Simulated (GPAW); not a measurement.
**ZnS: converging an optical spectrum**

Aim: the cheapest settings that give the static response of ZnS within 1 % of the best run.

Calculated with GPAW 26.7.0; DFT, PBE, plane-wave PAW (GPAW data sets), scalar-relativistic, RPA, optical limit.

The database entry behind the starting cell differs from later determinations by our own check (about 0.1 % short), so it need not match the best structure at ambient conditions.

**1. The starting structure**

The structure is cubic, space group F-43m (No. 216). Conventional cell: a = 5.404 Å, b = 5.404 Å, c = 5.404 Å, α = 90.00°, β = 90.00°, γ = 90.00°. Nearest to Zn lie 4 S at 2.34 Å. S has 4 Zn at 2.34 Å nearest. Farther neighbours and most contacts between anions are not listed.

Structure file:

```
Zn S
1.0
     0.00000    2.70200    2.70200
     2.70200    0.00000    2.70200
     2.70200    2.70200    0.00000
Zn S
1 1
Direct
  0.75000 0.75000 0.75000
  0.00000 0.00000 0.00000
```

**2. Ground state**

The self-consistent density comes first; it also tells whether there is a gap, which decides the occupations and the need for a Drude term.

gs.py

```python
from ase import Atoms
from ase.dft.bandgap import bandgap
from gpaw import GPAW, PW, FermiDirac

atoms = Atoms(['Zn', 'S'],
              cell=[[0.000000000000, 2.702000000000, 2.702000000000],
                    [2.702000000000, 0.000000000000, 2.702000000000],
                    [2.702000000000, 2.702000000000, 0.000000000000]],
              scaled_positions=[[0.750000000000, 0.750000000000, 0.750000000000],
                                [0.000000000000, 0.000000000000, 0.000000000000]],
              pbc=[True, True, True])
atoms.calc = GPAW(mode=PW(500), xc='PBE', kpts={'size': (7, 7, 7), 'gamma': True},
                  occupations=FermiDirac(0.05), maxiter=150, txt='gs.txt')
print('energy (eV)', atoms.get_potential_energy())
print('Fermi level (eV)', atoms.calc.get_fermi_level())
print('valence electrons', atoms.calc.get_number_of_electrons())
print('gap (eV)', bandgap(atoms.calc, output=None)[0])
print('direct gap (eV)', bandgap(atoms.calc, direct=True, output=None)[0])
atoms.calc.write('gs.gpw')
```

The run is started by

```bash
OMP_NUM_THREADS=1 python gs.py
```

Numbers of over 12 decimals in the logs are rounded to 6 here.

Log:

```text
__  _  _
 | _ |_)|_||  |
 |__||  | ||/\| - 26.7.0

Versions:
  Python: 3.12.14
  ASE:    3.29.0
  Numpy:  2.5.5
  Scipy:  1.18.1
  Libxc:  7.0.0

Input parameters:
  mode=PW(ecut=500.0),
  kpts=MonkhorstPack(size=(7, 7, 7), gamma=True),
  maxiter=150,
  occupations=Occupations(name='fermi-dirac', width=0.05, fixmagmom=False),
  xc=XC(name='PBE')

Diagonalizing LCAO Hamiltonian
Converting LCAO to pw mode

[...]
|          1 |        -2.562 |     2.000 |
|          2 |        -2.562 |     2.000 |
[...]
|         11 |        10.123 |     0.000 |
|         12 |        10.123 |     0.000 |

Gap: 2.105 eV
Transition (v -> c):
  (s=0, k=0, n=8, [0.00, 0.00, 0.00]) -> (s=0, k=0, n=9, [0.00, 0.00, 0.00])
No difference between direct/indirect transitions

--- standard output ---
energy (eV) -6.915218
Fermi level (eV) 4.697778
valence electrons 18.0
gap (eV) 2.105289
direct gap (eV) 2.105289
[key lines of the parts left out:]
Converged in 9 steps
Free energy:      -6.915218
dipole moment: (-14.581142, -14.581142, -14.581142)  # |e|*Ang
```

Elapsed: 4.1 s, on 1 thread of Arm Neoverse V2, shared host; peak memory 0.13 GiB.

There is a gap, 2.11 eV on this mesh (points off the mesh can give less), so no carriers' term is needed.

**3. Bands for the response**

At the fixed density, many empty bands are solved on the mesh of the response, since the spectrum sums over them.

nscf.py

```python
from ase.dft.bandgap import bandgap
from gpaw import GPAW, FermiDirac

calc = GPAW('gs.gpw').fixed_density(kpts={'size': (11, 11, 11), 'gamma': True}, nbands=48, convergence={'bands': 42},
                                    occupations=FermiDirac(0.001), txt='nscf.txt')
print('gap (eV)', bandgap(calc, output=None)[0])
print('direct gap (eV)', bandgap(calc, direct=True, output=None)[0])
print('top band over the Fermi level (eV)', min(calc.get_eigenvalues(kpt=k)[41] for k in range(len(calc.get_ibz_k_points()))) - calc.get_fermi_level())
calc.write('full.gpw', mode='all')
```

The run is started by

```bash
OMP_NUM_THREADS=1 python nscf.py
```

Log:

```text
Diagonalizing LCAO Hamiltonian
Converting LCAO to pw mode
convergence criteria:
- Maximum integral of absolute [eigenst]ate change: 4e-08 eV^2 / valence electron
maximum number of iterations: 150

SCF iterations
|iter     |      energy | eigst |  dens |
|iter:   1||             | +3.98 |       |
|iter:   2||             | +2.83 |       |
|iter:   3||             | +2.10 |       |
[...]
|iter:  16||             | -6.81 |       |
|iter:  17||             | -7.28 |       |
|iter:  18||             | -7.81c|       |
SCF steps: 18
  __  _  _
 | _ |_)|_||  |
 |__||  | ||/\| - 26.7.0

Versions:
  Python: 3.12.14
  ASE:    3.29.0
  Numpy:  2.5.5
  Scipy:  1.18.1
  Libxc:  7.0.0

Input parameters:
  mode=PW(ecut=500.0),
  convergence={'bands': 42},
  gpts=array([20, 20, 20]),
  kpts=MonkhorstPack(size=(11, 11, 11), gamma=True),
  maxiter=150,
  nbands=48,
  occupations=Occupations(name='fermi-dirac', width=0.001, fixmagmom=False),
  parallel={},
  xc=XC(name='PBE')

--- standard output ---
gap (eV) 2.105289
direct gap (eV) 2.105289
top band over the Fermi level (eV) 42.775529
```

Run time: 52 s. Hardware: 1 thread; peak memory 0.19 GiB.

**4. Dielectric function, RPA**

Transitions between filled and empty bands, summed over the zone, give the optical response, so mesh, band count and broadening shape it.

The induced potential is part of this response.

df.py

```python
from gpaw.response.df import DielectricFunction

df = DielectricFunction('full.gpw', frequencies={'type': 'nonlinear', 'domega0': 0.03, 'omega2': 8},
                        ecut=60,
                        eta=0.15,
                        nbands=42,
                        txt='df.txt')
for direction in ['x']:
    df.get_dielectric_function(xc='RPA', direction=direction, filename=f'df_{direction}.csv')
```

The run is started by

```bash
OMP_NUM_THREADS=1 python df.py
```

Log:

```text
Using integrator: PointIntegrator
NonLinearFrequencyDescriptor(from 0.000 to 61.014 eV, 490 points)
Nonperiodic BCs:  [False False False]
Using integrator: PointIntegrator
NonLinearFrequencyDescriptor(from 0.000 to 61.014 eV, 490 points)
Nonperiodic BCs:  [False False False]

Calculating chi0 body with:
    Ground state adapter containing:
    Number of spins: 1
    Number of kpoints: 1331
    Number of irreducible kpoints: 56
    Number of completely occupied states: 9
    Number of partially occupied states: 9

    Linear response parametrization:
    q_c: [0.0, 0.0, 0.0]
[...]
Calculating chi0 optical extensions with:
    Ground state adapter containing:
    Number of spins: 1
    Number of kpoints: 1331
    Number of irreducible kpoints: 56
    Number of completely occupied states: 9
    Number of partially occupied states: 9

    Linear response parametrization:
    Number of frequency points: 490
    Planewave cutoff: 60.0
    Number of bands: 42
    Number of planewaves: 51
    Broadening (eta): 0.15
Integrating chi0 head and wings.

Symmetries of q_c:
    Direct symmetries (Uq -> q): 24
    Indirect symmetries (TUq -> q): 24
In total 48 allowed symmetries.

56 groups of equivalent kpoints. 95.792637% reduction.

Integral kind: spectral function wings
```

It took 5.9 s on 1 thread; peak memory 0.27 GiB.

The Im ε, E ∥ x has structure finer than the step of the table below, so its rows give means over 0.5 eV, whole bins alone (the curve runs from 0 to 15.0 eV). Peaks (eV: height): 4.70: 6.49, 5.97: 10.0, 7.97: 6.34.

Values under the direct gap are tails of Lorentzian lines. Im ε, E ∥ x against photon energy; means over each step:

```csv
photon energy (eV),"Im ε, E ∥ x"
0.5,0.0260
1.0,0.0590
1.5,0.122
2.0,0.430
2.5,0.870
3.0,1.36
3.5,1.99
4.0,3.83
4.5,5.18
5.0,5.18
5.5,6.73
6.0,9.33
6.5,8.85
7.0,4.91
7.5,5.40
8.0,5.81
8.5,4.68
9.0,3.73
9.5,3.13
10.0,2.34
10.5,2.41
11.0,2.18
11.5,1.74
12.0,1.63
12.5,1.53
13.0,1.35
13.5,1.07
14.0,1.10
14.5,0.827
```

**5. K-mesh of the sum at mesh points**

A plain sum over mesh points converges slowly, because sharp features of the joint density of states are sampled at few places.

df.py: that of step 4 with these lines changed.

```diff
@@ -5,3 +5,3 @@
                         eta=0.15,
-                        nbands=42,
+                        nbands=30,
                         txt='df.txt')
```

Each run of this series follows a band step on its own mesh, and only the first axis is run.

```csv
k-mesh of the sum at mesh points,"electronic dielectric constant ε∞, mean over x, y and z (by symmetry where fewer were run)",against the last (%),curve against the last (%),time,memory (GiB)
5×5×5,6.444,+14.89,44.0,8.6 s,0.26
6×6×6,5.984,+6.69,29.1,13 s,0.26
8×8×8,5.677,+1.21,19.5,20 s,0.26
11×11×11,5.609,+0.00,0.0,58 s,0.27
```

The curve's departure is the area between Im ε of a run and of the last, over the area under the last, as far as both reach. Times are for 1 thread of Arm Neoverse V2, shared host, the bands' step included.

The Im ε has structure finer than the step of the table below, so its rows give means over 0.5 eV, whole bins alone (the curve runs from 0 to 15.0 eV). Peaks (eV: height): 5×5×5 2.10: 4.57, 3.72: 9.21, 4.16: 9.27, 5.82: 22.0, 7.79: 7.16; 8×8×8 3.10: 2.92, 3.98: 5.08, 5.12: 7.00, 5.92: 12.2, 6.99: 7.44; 11×11×11 4.70: 6.49, 5.97: 10.0, 7.97: 6.34.

The runs together. Im ε against photon energy; means over each step:

```
photon energy (eV)   5×5×5   8×8×8  11×11×11
               0.5  0.0498  0.0290    0.0260
               1.0   0.129  0.0682    0.0590
               1.5   0.390   0.161     0.122
               2.0    2.76   0.793     0.430
               2.5    1.09   0.567     0.870
               3.0   0.792    1.94      1.36
               3.5    4.42    1.73      1.99
               4.0    7.30    4.49      3.83
               4.5    3.09    3.95      5.18
               5.0    4.69    6.50      5.18
               5.5    9.28    6.02      6.73
               6.0    14.0    10.1      9.33
               6.5    4.08    6.20      8.85
               7.0    2.79    6.80      4.91
               7.5    5.76    6.24      5.40
               8.0    4.89    4.97      5.81
               8.5    4.55    4.59      4.68
               9.0    3.79    4.11      3.73
               9.5    3.79    2.49      3.13
              10.0    3.59    2.43      2.34
              10.5    2.93    2.54      2.41
              11.0    2.02    2.35      2.18
              11.5    1.53    1.87      1.74
              12.0    1.26    1.32      1.63
              12.5   0.946    1.61      1.53
              13.0    1.47    1.43      1.35
              13.5    1.47    1.06      1.07
              14.0   0.803   0.987      1.10
              14.5   0.907   0.947     0.827
```

The last two runs still differ by 1.2 %, so the k-mesh of the sum at mesh points isn't converged to 1 % within this series. The curve still moves by 19 % between the last two runs.

**6. Number of bands**

Each empty band adds transitions at higher energy and a little to the static response.

df.py: that of step 5 with these lines changed.

```diff
@@ -5,3 +5,3 @@
                         eta=0.15,
-                        nbands=30,
+                        nbands=12,
                         txt='df.txt')
```

The other runs of the series differ from it in this setting alone.

| number of bands | electronic dielectric constant ε∞, mean over x, y and z (by symmetry where fewer were run) | against the last (%) | main peak (eV) | time | memory (GiB) |
| --- | --- | --- | --- | --- | --- |
| 12 bands | 5.298 | -5.54 | 4.69 | 55 s | 0.25 |
| 14 bands | 5.508 | -1.81 | 5.95 | 55 s | 0.25 |
| 19 bands | 5.559 | -0.91 | 5.95 | 56 s | 0.26 |
| 29 bands | 5.595 | -0.26 | 5.95 | 57 s | 0.27 |
| 42 bands | 5.609 | +0.00 | 5.95 | 58 s | 0.27 |

Times are for 1 thread of Arm Neoverse V2, shared host, the bands' step included.

The Im ε has structure finer than the step of the table below, so its rows give means over 0.2 eV, whole bins alone (the curve runs from 0 to 5.37 eV). Peaks (eV: height): 12 bands 4.07: 4.57, 4.70: 6.46; 19 bands 4.07: 4.59, 4.70: 6.48; 42 bands 4.07: 4.60, 4.70: 6.49.

The runs together. The Im ε by photon energy; means over each step:

```csv
photon energy (eV),12 bands,19 bands,42 bands
0.2,0.00983,0.00995,0.0100
0.4,0.0200,0.0203,0.0204
0.6,0.0310,0.0313,0.0315
0.8,0.0431,0.0436,0.0438
1.0,0.0574,0.0580,0.0583
1.2,0.0751,0.0759,0.0762
1.4,0.0991,0.100,0.101
1.6,0.137,0.139,0.139
1.8,0.220,0.222,0.223
2.0,0.459,0.463,0.463
2.2,0.552,0.557,0.557
2.4,0.538,0.544,0.544
2.6,1.10,1.11,1.11
2.8,1.41,1.43,1.42
3.0,1.25,1.26,1.26
3.2,1.51,1.53,1.53
3.4,1.77,1.78,1.79
3.6,2.16,2.18,2.18
3.8,2.75,2.77,2.78
4.0,4.27,4.29,4.30
4.2,3.99,4.01,4.02
4.4,4.31,4.33,4.35
4.6,6.04,6.06,6.08
4.8,5.88,5.89,5.89
5.0,4.98,4.99,4.98
5.2,4.90,4.92,4.93
```

From 19 bands on, the result stays within 1 % of the last run, at 96 % of its time.

**7. Local-field cutoff**

This series holds local fields. The dielectric matrix grows with this cutoff, and its cost grows faster.

df.py

```python
from gpaw.response.df import DielectricFunction

df = DielectricFunction('full.gpw', frequencies={'type': 'nonlinear', 'domega0': 0.03, 'omega2': 8},
                        ecut=10,
                        eta=0.15,
                        nbands=42,
                        txt='df.txt')
for direction in ['x']:
    df.get_dielectric_function(xc='RPA', direction=direction, filename=f'df_{direction}.csv')
```

The other runs of the series differ from it in this setting alone.

```
local-field cutoff  electronic dielectric constant ε∞, mean over x, y and z (by symmetry where fewer were run)  against the last (%)  main peak (eV)  curve against the last (%)  time  memory (GiB)
             10 eV                                                                                        6.28                +12.70            5.93                        19.4  57 s          0.22
             20 eV                                                                                       5.737                 +2.95            5.94                         4.1  57 s          0.22
             40 eV                                                                                       5.668                 +1.72            5.94                         3.6  58 s          0.22
             60 eV                                                                                       5.609                 +0.67            5.95                         1.0  58 s          0.27
            100 eV                                                                                       5.582                 +0.17            5.95                         0.2  59 s          0.39
            150 eV                                                                                       5.572                 +0.00            6.42                         0.0  64 s          0.85
```

Times are for 1 thread of Arm Neoverse V2, shared host, the bands' step included.

The Im ε has structure finer than the step of the table below, so its rows give means over 0.5 eV, whole bins alone (the curve runs from 0 to 15.0 eV). Peaks (eV: height): 10 eV 4.65: 7.01, 5.92: 13.1, 7.50: 9.05; 60 eV 4.70: 6.49, 5.97: 10.0, 7.97: 6.34; 150 eV 4.70: 6.35, 6.44: 9.95, 7.97: 6.36.

The runs together. The Im ε by photon energy; means over each step:

| photon energy (eV) | 10 eV | 60 eV | 150 eV |
| --- | --- | --- | --- |
| 0.5 | 0.0288 | 0.0260 | 0.0256 |
| 1.0 | 0.0649 | 0.0590 | 0.0580 |
| 1.5 | 0.131 | 0.122 | 0.120 |
| 2.0 | 0.438 | 0.430 | 0.423 |
| 2.5 | 0.886 | 0.870 | 0.852 |
| 3.0 | 1.39 | 1.36 | 1.33 |
| 3.5 | 2.08 | 1.99 | 1.93 |
| 4.0 | 4.09 | 3.83 | 3.73 |
| 4.5 | 5.68 | 5.18 | 5.04 |
| 5.0 | 5.65 | 5.18 | 5.09 |
| 5.5 | 8.41 | 6.73 | 6.62 |
| 6.0 | 12.2 | 9.33 | 9.25 |
| 6.5 | 10.8 | 8.85 | 8.91 |
| 7.0 | 6.64 | 4.91 | 4.95 |
| 7.5 | 8.30 | 5.40 | 5.41 |
| 8.0 | 7.28 | 5.81 | 5.83 |
| 8.5 | 5.23 | 4.68 | 4.70 |
| 9.0 | 3.80 | 3.73 | 3.75 |
| 9.5 | 3.09 | 3.13 | 3.15 |
| 10.0 | 2.51 | 2.34 | 2.35 |
| 10.5 | 2.65 | 2.41 | 2.41 |
| 11.0 | 2.03 | 2.18 | 2.19 |
| 11.5 | 1.63 | 1.74 | 1.75 |
| 12.0 | 1.62 | 1.63 | 1.63 |
| 12.5 | 1.30 | 1.53 | 1.54 |
| 13.0 | 1.13 | 1.35 | 1.36 |
| 13.5 | 0.922 | 1.07 | 1.08 |
| 14.0 | 0.923 | 1.10 | 1.11 |
| 14.5 | 0.634 | 0.827 | 0.831 |

From 60 eV on, the result stays within 1 % of the last run, at 90 % of its time. The whole curve is within 5 % from 20 eV on. The first run holds no local fields at all, since the cutoff lies under the shortest reciprocal vector.

**8. Summary of results**

```yaml
k_mesh_of_the_sum_at_mesh_points: not converged (5.609, 58 s)
number_of_bands: 19 bands (5.559, 56 s)
local_field_cutoff: 60 eV (5.609, 58 s)
```

Settings that hold the static response within 1 %: local-field cutoff: 60 eV; number of bands: 19 bands. Not converged here: k-mesh of the sum at mesh points. The static response is most sensitive to the k-mesh of the sum at mesh points, where the cheapest run is off by 14.9 %. For the whole curve within 5 %: local-field cutoff: 20 eV. Converging each setting alone doesn't prove that they hold together. Convergence concerns the numerics only. Excitons and phonon-assisted transitions are missing; PBE gaps are as a rule too small, which pulls the onset down and ε∞ up. The sum runs over mesh points, so small or evenly spaced maxima can still be ripples of the mesh. In this version of GPAW the matrix elements of the optical limit are incomplete, which can lower ε − 1 by up to a tenth where first-row anions or d states rule, and shift it by more in d metals.

[Machine, clock and banner lines and Python warnings are left out of the logs.]

[Logs are printed without paths, hosts, clocks, repeated set-up lines and the standing remarks that a program may print on its own settings, such as how far it seeks lower states.]

[Hosts, paths, dates, database ids (printed as entryN), source tags and the programs' standing remarks are cut or masked in the printed files.]
